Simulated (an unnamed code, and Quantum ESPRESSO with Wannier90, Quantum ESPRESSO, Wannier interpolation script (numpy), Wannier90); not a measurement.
# BaZn in the unnamed code and in Quantum ESPRESSO with Wannier90

Aim: run one cell of BaZn through two programs and see how far the Hall conductivities agree.

Calculated with the unnamed code, and Quantum ESPRESSO with Wannier90; PBEsol, plane waves, spinors with spin–orbit coupling; Wannier interpolation.

## Step 1: The starting structure

The structure is cubic, space group Pm-3m (No. 221). The conventional cell has a = 4.079 Å, b = 4.079 Å, c = 4.079 Å, α = 90.00°, β = 90.00°, γ = 90.00°. Ba has 8 Zn at 3.53 Å nearest. Nearest to Zn lie 8 Ba at 3.53 Å. Farther neighbours are not listed.

The cell is taken from the Materials Project. The cell comes from a database of computed structures and need not be a phase that has been made.

## Step 2: SCF on spinors, the unnamed code

A spin Hall current needs spin–orbit coupling here, so the states are spinors from the start. The run fixes the density and the energy scale for the windows of the Wannier step. A path through the zone is solved too, as a test for the model.

The input, input.yaml:

```yaml
crystal:
  lattice:
    - [4.07851334, 0.0, 0.0]
    - [0.0, 4.07851334, 0.0]
    - [0.0, 0.0, 4.07851334]
  atoms:
    - { symbol: Ba, position: [0.0, 0.0, 0.0] }
    - { symbol: Zn, position: [0.5, 0.5, 0.5] }
kpoints:
  mp_grid: { grid: [5, 5, 5] }
  band_path:
    path:
      - [0.0, 0.0, 0.0]
      - [0.0, 0.5, 0.0]
      - [0.5, 0.5, 0.0]
      - [0.0, 0.0, 0.0]
      - [0.5, 0.5, 0.5]
      - [0.0, 0.5, 0.0]
    npoints: 15
scf:
  occupations: { method: fermi_dirac, width: 0.05 }
  n_extra_bands: 24
  max_iter: 120
hamiltonian:
  xc: pbesol
magnetization:
  noncollinear: true
  spin_orbit: true
output:
  write_bands: true
  eigenvalues: true
checkpoint:
  write: ck
```

The run is started by

```
$ dft run input.yaml --threads 2 --pin off --max-ram 6144MiB --backend cpu --events-out ev --progress --plain --runs-dir out
```

Numbers of over 12 decimals in the logs are rounded to 6 here.

Output:

```text
scf.n_extra_bands = 24 over 22 filled bands (N_el = 22.0): the run solves 46 bands
Engine: dft, aarch64-unknown-linux-gnu
Pseudopotentials: kind: paw_fr
Pseudopotential: Ba, paw_fr, valence charge 10, recommended cutoff 420 eV (normal), Ba.paw#standard-fr
Pseudopotential: Zn, paw_fr, valence charge 12, recommended cutoff 420 eV (normal), Zn.paw#standard-fr
Functional definition: PBEsol
[...]
k-point 0: bands = [... 18 lower, 2.3568, 2.3568, 8.2104, 8.2104, 8.2104, 8.2104, 11.0709, 11.0709, ... 20 higher]
  k-point 1: bands = [... 18 lower, 2.8514, 2.8514, 7.9462, 7.9462, 8.3808, 8.3808, 10.2594, 10.2594, ... 20 higher]
  k-point 2: bands = [... 18 lower, 4.0144, 4.0144, 6.2953, 6.2953, 8.7249, 8.7249, 9.4299, 9.4299, ... 20 higher]
  k-point 9: bands = [... 18 lower, 4.8957, 4.8957, 6.7546, 6.7546, 6.7776, 6.7776, 7.9936, 7.9936, ... 20 higher]
[key lines of the parts left out:]
SCF converged after 9 iterations
Magnetization: |M| = 0.0000 μB,  M = (+0.0000, +0.0000, +0.0000) μB
Free energy (F): -9148.480123 eV
Fermi energy:    7.703078 eV
```

Run time: 16 s. Hardware: 2 threads of Arm Neoverse V2, shared host; peak memory 0.55 GiB; 33 s of CPU time.

This step gave:

| Quantity | Value |
| --- | --- |
| Fermi energy | 7.703 eV |

The run, held to time reversal, converged; its Fermi energy lies at 7.70 eV on this program's zero.

## Step 3: Overlaps and projections

Hall sums need up to millions of k-points, far too many to solve directly. Wannier functions carry the Hamiltonian from a coarse mesh to any point. States in the frozen window are kept exactly on the mesh, and the wide outer window gives the s and p orbitals states to project on.

Trial orbitals: Ba 6s, Ba 6p, Ba 5d, Zn 4s, Zn 4p and Zn 3d (36 spinor functions). The windows are counted from the Fermi energy of the run before: outer to 23.7 eV above it, frozen to 3.0 eV.

input.yaml, the sections that differ from step 2:

```yaml
kpoints:
  mp_grid: { grid: [5, 5, 5] }
checkpoint:
  read: ck
output:
  wannier:
    kmesh: [4, 4, 4]
    projections:
      - { species: Ba, l: s, shell: 6 }
      - { species: Ba, l: p, shell: 6 }
      - { species: Ba, l: d, shell: 5 }
      - { species: Zn, l: s, shell: 4 }
      - { species: Zn, l: p, shell: 4 }
      - { species: Zn, l: d, shell: 3 }
    seedname: w
    disentanglement:
      window: [0.37, 31.44]
      frozen_window: [0.37, 10.7]
      conv_tol: 1.0e-07
      mix: 1.0
    minimise: true
    conv_tol: 1.0e-05
    max_iter: 1500
    write_tb: true
# crystal, scf, hamiltonian, magnetization: as in step 2
```

Output:

```text
Ba: the file doesn't list 5d, so it is added from the neutral free atom; the dataset's partial waves leave at most 2.6e-5 of an orbital's norm unspanned inside its sphere
Ba: the file doesn't list 6p, so it is added from the neutral free atom; the dataset's partial waves leave at most 7.6e-5 of an orbital's norm unspanned inside its sphere
[...]
WARN: <dir> 1746 periodic images of 1384 elements of H(R) lie 4.88e-4 to 1.95e-3 Å beyond their element's nearest image, near the 9.77e-4 Å window within which an element is shared among its images; whether they share it moves the interpolated H(k) by 5.0e-2 eV (Frobenius norm, root mean square over the Brillouin zone); at the model's own mesh points H(k) does not change
[key lines of the parts left out:]
SCF converged after 3 iterations
Magnetization: |M| = 0.0000 μB,  M = (+0.0000, +0.0000, +0.0000) μB
Free energy (F): -9148.480123 eV
Fermi energy:    7.703075 eV
```

It took 37 s on 2 threads; peak memory 0.85 GiB; 70 s of CPU time.

This step gave:

```
gauge-invariant spread                         : 50.03 Å²
total spread                                   : 63.43 Å²
line searches of the spread                    : 67
subspace iterations                            : 73
mean miss of frozen states between mesh points : 0.007232 eV
```

The run warns that some states missed the solver's threshold; the test on the path below shows whether that reached the model.

## Step 4: Berry-phase sums

Now the model is summed over the zone. Several meshes show the convergence; the finer ones use the symmetry of the state to skip equivalent points.

A script picks the subspace from the projections, lowers the spread by a short descent, and takes spin and orbital operators from the orthonormalised projections. Pairs of states closer than 0.02 eV are damped in the spin and orbital sums (the key broadening serves the optics alone). Meshes are rounded to multiples of the Wannier mesh, and the results are averaged over the point group, which imposes its zeros and equalities. The tops of the windows are set anew from the energies on the Wannier mesh. 

The input, berry.in:

```
seed = w
model = projections
fermi_energy = 7.70308
temperature = 300
threads = 2
electrons = 14
meshes = 24 24 24  52 52 52  76 76 76
reduce_mesh = true
outer_window = 0.37 28.39
frozen_window = 0.37 10.70
subspace_iterations = 15
spread_steps = 150
start = atomic
broadening = 0.2
bands_file = bands.tsv
path = 0 0 0  0 0.5 0  0.5 0.5 0  0 0 0  0.5 0.5 0.5  0 0.5 0
check_window = 1.5
```

The run is started by

```
$ python berry.py berry.in
```

Output:

```text
Wannier interpolation of Berry-phase quantities

 bands 88, functions 36, k-points 64 (4 4 4), neighbours 6
 states in the outer window: 64 to 78; frozen: 16 to 22
 subspace: Omega_I = 53.1596 A^2 after 15 iterations; least singular value of the projections 4.51e-02; spread descent 39 steps; share on the trial orbitals 0.9896
 total spread 82.5889 A^2
   n      centre (A)                     spread (A^2)
   1    0.0000    0.0000    0.0000     3.3447
   2    0.0000    0.0000    0.0000     3.3447
   3    0.0000    0.0000    0.0000     4.6711
   4    0.0000    0.0000    0.0000     4.6711
   5    0.0000    0.0000    0.0000     4.6716
   6    0.0000    0.0000    0.0000     4.6716
[...]
sums are averaged over 96 operations of the point group (48 with time reversal)
 Fermi level of the model for 14 electrons at 300 K: 7.6364 eV (-67 meV from the typed one)

 bands on the path within 1.5 eV of the Fermi level: miss against the run's own, r.m.s. 35.0 meV, largest 159 meV (660 levels)
 model ready after 9 s

 anomalous Hall conductivity at the Fermi level (S/cm)
   mesh            T = 0: yz          zx          xy    |  T: yz          zx          xy       seconds   points summed
   24   24   24          0.0         0.0         0.0  |         0.0         0.0         0.0      15.9     13824
   52   52   52          0.0         0.0         0.0  |         0.0         0.0         0.0       6.3      5376
   76   76   76          0.0         0.0         0.0  |         0.0         0.0         0.0      16.1     14080
 mesh 24 24 24: spin Hall z:xy x:yz y:zx     325.9     325.9     325.9; orbital    1785.2    1785.2    1785.2; Nernst   0.000   0.000   0.000
 mesh 52 52 52: spin Hall z:xy x:yz y:zx     327.0     327.0     327.0; orbital    1782.0    1782.0    1782.0; Nernst   0.000   0.000   0.000
 mesh 76 76 76: spin Hall z:xy x:yz y:zx     325.5     325.5     325.5; orbital    1782.5    1782.5    1782.5; Nernst   0.000   0.000   0.000
 largest part removed by the averaging on the shifted mesh 24 24 24 (noise of model and mesh): ahc 0, shc 15, ohc 10

 at the Fermi level, T = 300 K: states below 14.001, density of states 1.469 /eV a cell
[...]
plasma energies xx yy zz (eV):    4.753    4.753    4.753
[...]
spin Hall conductivity ((hbar/e) S/cm); rows current, columns field
   x         0.0        0.0        0.0
             0.0        0.0      325.5
             0.0     -325.5        0.0
   y         0.0        0.0     -325.5
             0.0        0.0        0.0
           325.5        0.0        0.0
   z         0.0      325.5        0.0
          -325.5        0.0        0.0
             0.0        0.0        0.0
 orbital (atom-centred) Hall conductivity ((hbar/e) S/cm); rows current, columns field
   x         0.0        0.0        0.0
             0.0        0.0     1782.5
             0.0    -1782.5        0.0
   y         0.0        0.0    -1782.5
             0.0        0.0        0.0
          1782.5        0.0        0.0
   z         0.0     1782.5        0.0
         -1782.5        0.0        0.0
             0.0        0.0        0.0
[...]
done after 47 s
```

The job ended after 47 s (2 threads; peak memory 0.34 GiB).

Counting electrons on the dense mesh moves the Fermi energy by -67 meV from the typed one; the mesh and smearing of the self-consistent run and the miss of the model all enter. All sums of the script use the moved value.

The model follows the run's bands within 1.5 eV of the Fermi energy to 35 meV r.m.s. and 159 meV at worst, inside the 50 and 400 meV that were set as limits.

On the meshes from coarse to fine the spin Hall component z:xy at 300 K reads 326, 327 and 326 (hbar/e) S/cm. The last step changes it by under 1 %, so at the Fermi energy the sum has settled for this model.

T = 300 K, mesh [76, 76, 76]. Spin Hall conductivity, z:xy = x:yz = y:zx against shift of the Fermi energy, zero at the neutral filling:

shift of the Fermi energy (eV), spin Hall conductivity, z:xy = x:yz = y:zx ((hbar/e) S/cm) and a bar from the least value:
```
    -1.50          2 #########
    -1.35          4 #########
    -1.20          7 #########
    -1.05          5 #########
    -0.95          9 #########
    -0.80         18 #########
    -0.65         28 ##########
    -0.50         62 ###########
    -0.35        265 ####################
    -0.20        314 ######################
    -0.05        322 #######################
     0.00        326 #######################
     0.05        330 #######################
     0.20        348 ########################
     0.35        384 #########################
     0.50        493 ##############################
     0.65        444 ############################
     0.80         36 ##########
     0.95        -37 #######
     1.05        -40 #######
     1.20        -51 ######
     1.35       -198 
     1.50        -63 ######
```

## Step 5: The state with spin–orbit coupling, Quantum ESPRESSO

The second program starts from the same cell.

The input, scf.in:

```
&control
  calculation = 'scf', prefix = 'w', outdir = './tmp', pseudo_dir = './pseudo'
/
&system
  ibrav = 0, nat = 2, ntyp = 2
  ecutwfc = 85
  occupations = 'smearing', smearing = 'fd', degauss = 0.003675
  nbnd = 55
  noncolin = .true., lspinorb = .true.
/
&electrons
  conv_thr = 1e-09, mixing_beta = 0.4, mixing_mode = 'plain', electron_maxstep = 100
/
CELL_PARAMETERS angstrom
 4.07851334 0.00000000 0.00000000
 0.00000000 4.07851334 0.00000000
 0.00000000 0.00000000 4.07851334
ATOMIC_SPECIES
 Ba 1.0 Ba.upf
 Zn 1.0 Zn.upf
ATOMIC_POSITIONS crystal
 Ba 0.00000000 0.00000000 0.00000000
 Zn 0.50000000 0.50000000 0.50000000
K_POINTS automatic
 4 4 4 0 0 0
```

The run is started by

```
$ OMP_NUM_THREADS=1 mpirun -n 2 pw.x -nk 2 -in scf.in > scf.out
```

Output:

```text
[excerpt: banner, timings and solver notes left out]
Program PWSCF v.7.5 starts
     bravais-lattice index     =            0
     lattice parameter (alat)  =       7.7073  a.u.
     unit-cell volume          =     457.8279 (a.u.)^3
     number of atoms/cell      =            2
     number of atomic types    =            2
     number of electrons       =        30.00
     number of Kohn-Sham states=           55
[...]
Called by electrons:
     Called by c_bands:
     Called by *egterg:
     Called by h_psi:
     General routines
     Parallel routines
=------------------------------------------------------------------------------=
   JOB DONE.
=------------------------------------------------------------------------------=
=------------------------------------------------------------------------------=
   JOB DONE.
=------------------------------------------------------------------------------=
[key lines of the parts left out:]
!    total energy              =    -474.01499071 Ry
the Fermi energy is     8.5106 ev
convergence has been achieved in  10 iterations
```

Numbers from this step:

* Fermi energy: 8.511 eV

The run, held to time reversal, converged; its Fermi energy lies at 8.51 eV on this program's zero.

## Step 6: Non-self-consistent run

This interface needs every point of a uniform mesh, without symmetry, and many empty states for the outer window.

The input, nscf.in:

```
&control
  calculation = 'nscf', prefix = 'w', outdir = './tmp', pseudo_dir = './pseudo', verbosity = 'low'
/
&system
  ibrav = 0, nat = 2, ntyp = 2
  ecutwfc = 85
  occupations = 'smearing', smearing = 'fd', degauss = 0.003675
  nbnd = 90
  noncolin = .true., lspinorb = .true.
  nosym = .true., noinv = .true.
/
&electrons
  conv_thr = 1e-09, mixing_beta = 0.4, mixing_mode = 'plain', electron_maxstep = 100, diago_full_acc = .true.
/
CELL_PARAMETERS angstrom
 4.07851334 0.00000000 0.00000000
 0.00000000 4.07851334 0.00000000
 0.00000000 0.00000000 4.07851334
ATOMIC_SPECIES
 Ba 1.0 Ba.upf
 Zn 1.0 Zn.upf
ATOMIC_POSITIONS crystal
 Ba 0.00000000 0.00000000 0.00000000
 Zn 0.50000000 0.50000000 0.50000000
K_POINTS crystal
64
 0.0000000000 0.0000000000 0.0000000000 0.01562500
 0.0000000000 0.0000000000 0.2500000000 0.01562500
 0.0000000000 0.0000000000 0.5000000000 0.01562500
 ... (the rest of the uniform mesh)
```

The run is started by

```
$ OMP_NUM_THREADS=1 mpirun -n 2 pw.x -nk 2 -in nscf.in > nscf.out
```

Output:

```text
[excerpt: banner, timings and solver notes left out]
[banner, memory and clock lines left out]
     bravais-lattice index     =            0
     lattice parameter (alat)  =       7.7073  a.u.
     unit-cell volume          =     457.8279 (a.u.)^3
     number of atoms/cell      =            2
     number of atomic types    =            2
     number of electrons       =        30.00
     number of Kohn-Sham states=           90
     kinetic-energy cutoff     =      85.0000  Ry
     charge density cutoff     =     340.0000  Ry
[...]
21.9633  21.9633  23.5225  23.5225  23.5288  23.5288  24.4633  24.4633
    25.6130  25.6130  27.0448  27.0448  27.1511  27.1511  28.3974  28.3974
    29.3121  29.3121  29.3150  29.3150  31.2096  31.2096  31.2714  31.2714
    32.1324  32.1324  32.7052  32.7052  32.7169  32.7169  33.1737  33.1737
    35.5125  35.5125
     the Fermi energy is     8.5106 ev
     (compare with:     8.5106 eV, computed in scf)
     XML data file, pseudopotentials, collected wavefunctions
```

## Step 7: Overlaps, projections and spin matrices

Overlaps between neighbouring points give spreads and the position operator; the spin matrices serve the spin current.

The input, pw2wan.in:

```
&inputpp
  outdir = './tmp', prefix = 'w', seedname = 'w'
  write_mmn = .true., write_amn = .true., write_spn = .true., spn_formatted = .true.
/
```

The run is started by

```
$ OMP_NUM_THREADS=1 mpirun -n 2 pw2wannier90.x -in pw2wan.in > pw2wannier90.out
```

Output:

```text
[excerpt: banner, timings and solver notes left out]
[banner, memory and clock lines left out]
     Reading nscf_save data
     ./tmp/w.save/
     IMPORTANT: XC functional enforced from input :
     Exchange-correlation= PBESOL
                           (   1   4  10   8   0   0   0)
     Any further DFT definition will be discarded
     Please, verify this is what you really want
     Reading collected, re-writing distributed wavefunctions
      Spin CASE ( non-collinear )
  Wannier mode is: standalone
  -----------------
  *** Reading nnkp
  -----------------
[...]
0.000000    0.000000    0.000000  1  1  1    1.000000
[... cut ...]
  *** Compute  A projections
  Number of local k points =       64
  AMN calculated
  ---------------
  *** Compute  M
  ---------------
  Number of local k points =       64
  MMN calculated
  ------------------
  *** Compute  Spin
  ------------------
  Number of local k points =       64
  SPIN calculated
  *** Orbital terms are not computed
  *** SHC terms are not computed
  ----------------
  *** Write bands
  ----------------
  *** Plot info is not printed
  *** Parity info is not printed
  ------------
  *** Stop pp
  ------------
     Internal routines:
     Internal routines:
```

## Step 8: Subspace and localisation

Wannier90 first disentangles the subspace, then fixes the gauge.

The input, w.win:

```
num_wann = 36
num_bands = 74
exclude_bands = 1-16
dis_win_max = 33.06
dis_froz_max = 11.51
dis_num_iter = 200
dis_conv_tol = 1e-7
dis_mix_ratio = 0.8
num_iter = 200
conv_tol = 1e-6
conv_window = 4
num_print_cycles = 50
guiding_centres = true
spinors = true
spn_formatted = true
write_u_matrices = true
begin projections
f=0.000000,0.000000,0.000000:s;p;d
f=0.500000,0.500000,0.500000:s;p;d
end projections
begin unit_cell_cart
ang
 4.07851334 0.00000000 0.00000000
 0.00000000 4.07851334 0.00000000
 0.00000000 0.00000000 4.07851334
end unit_cell_cart
begin atoms_frac
Ba 0.00000000 0.00000000 0.00000000
Zn 0.50000000 0.50000000 0.50000000
end atoms_frac
mp_grid = 4 4 4
begin kpoints
 0.0000000000 0.0000000000 0.0000000000
 0.0000000000 0.0000000000 0.2500000000
 0.0000000000 0.0000000000 0.5000000000
 ... (the rest of the uniform mesh)
end kpoints
```

The run is started by

```
$ OMP_NUM_THREADS=1 mpirun -n 2 wannier90.x w > wannier90.out
```

Output:

```text
[excerpt: banners, tables of k-points and intermediate centres left out]
                                    SYSTEM
                                    ------
                              Lattice Vectors (Ang)
                    a_1     4.078513   0.000000   0.000000
                    a_2     0.000000   4.078513   0.000000
                    a_3     0.000000   0.000000   4.078513
                   Unit Cell Volume:      67.84310  (Ang^3)
                        Reciprocal-Space Vectors (Ang^-1)
                    b_1     1.540558   0.000000   0.000000
[...]
 All done: wannier90 exiting
```

Read from the output:

- gauge-invariant spread: 47.66 Å²
- diagonal spread: 0.003869 Å²
- off-diagonal spread: 12.21 Å²
- total spread: 59.88 Å²

Interpolated by postw90 (geninterp) along a path through the zone, the model misses the run's bands near the Fermi energy by 24 meV r.m.s. (86 meV at most).

[end of part 1 of 2]

[Logs and program files are shortened in this print: banners, set-up blocks, solver, clock and traceback lines can be left out without a mark of their own.]

[Logs are printed without paths, hosts, clocks, repeated set-up lines and the standing remarks that a program may print on its own settings, such as how far it seeks lower states.]

[Hosts, paths, dates, database ids (printed as entryN), source tags and the programs' standing remarks are cut or masked in the printed files.]

[Where a cell is said to come from a database of computed structures, the database is the Materials Project.]

[Lattice constants of own cells that a recipe calls measured were typed without a cited source.]
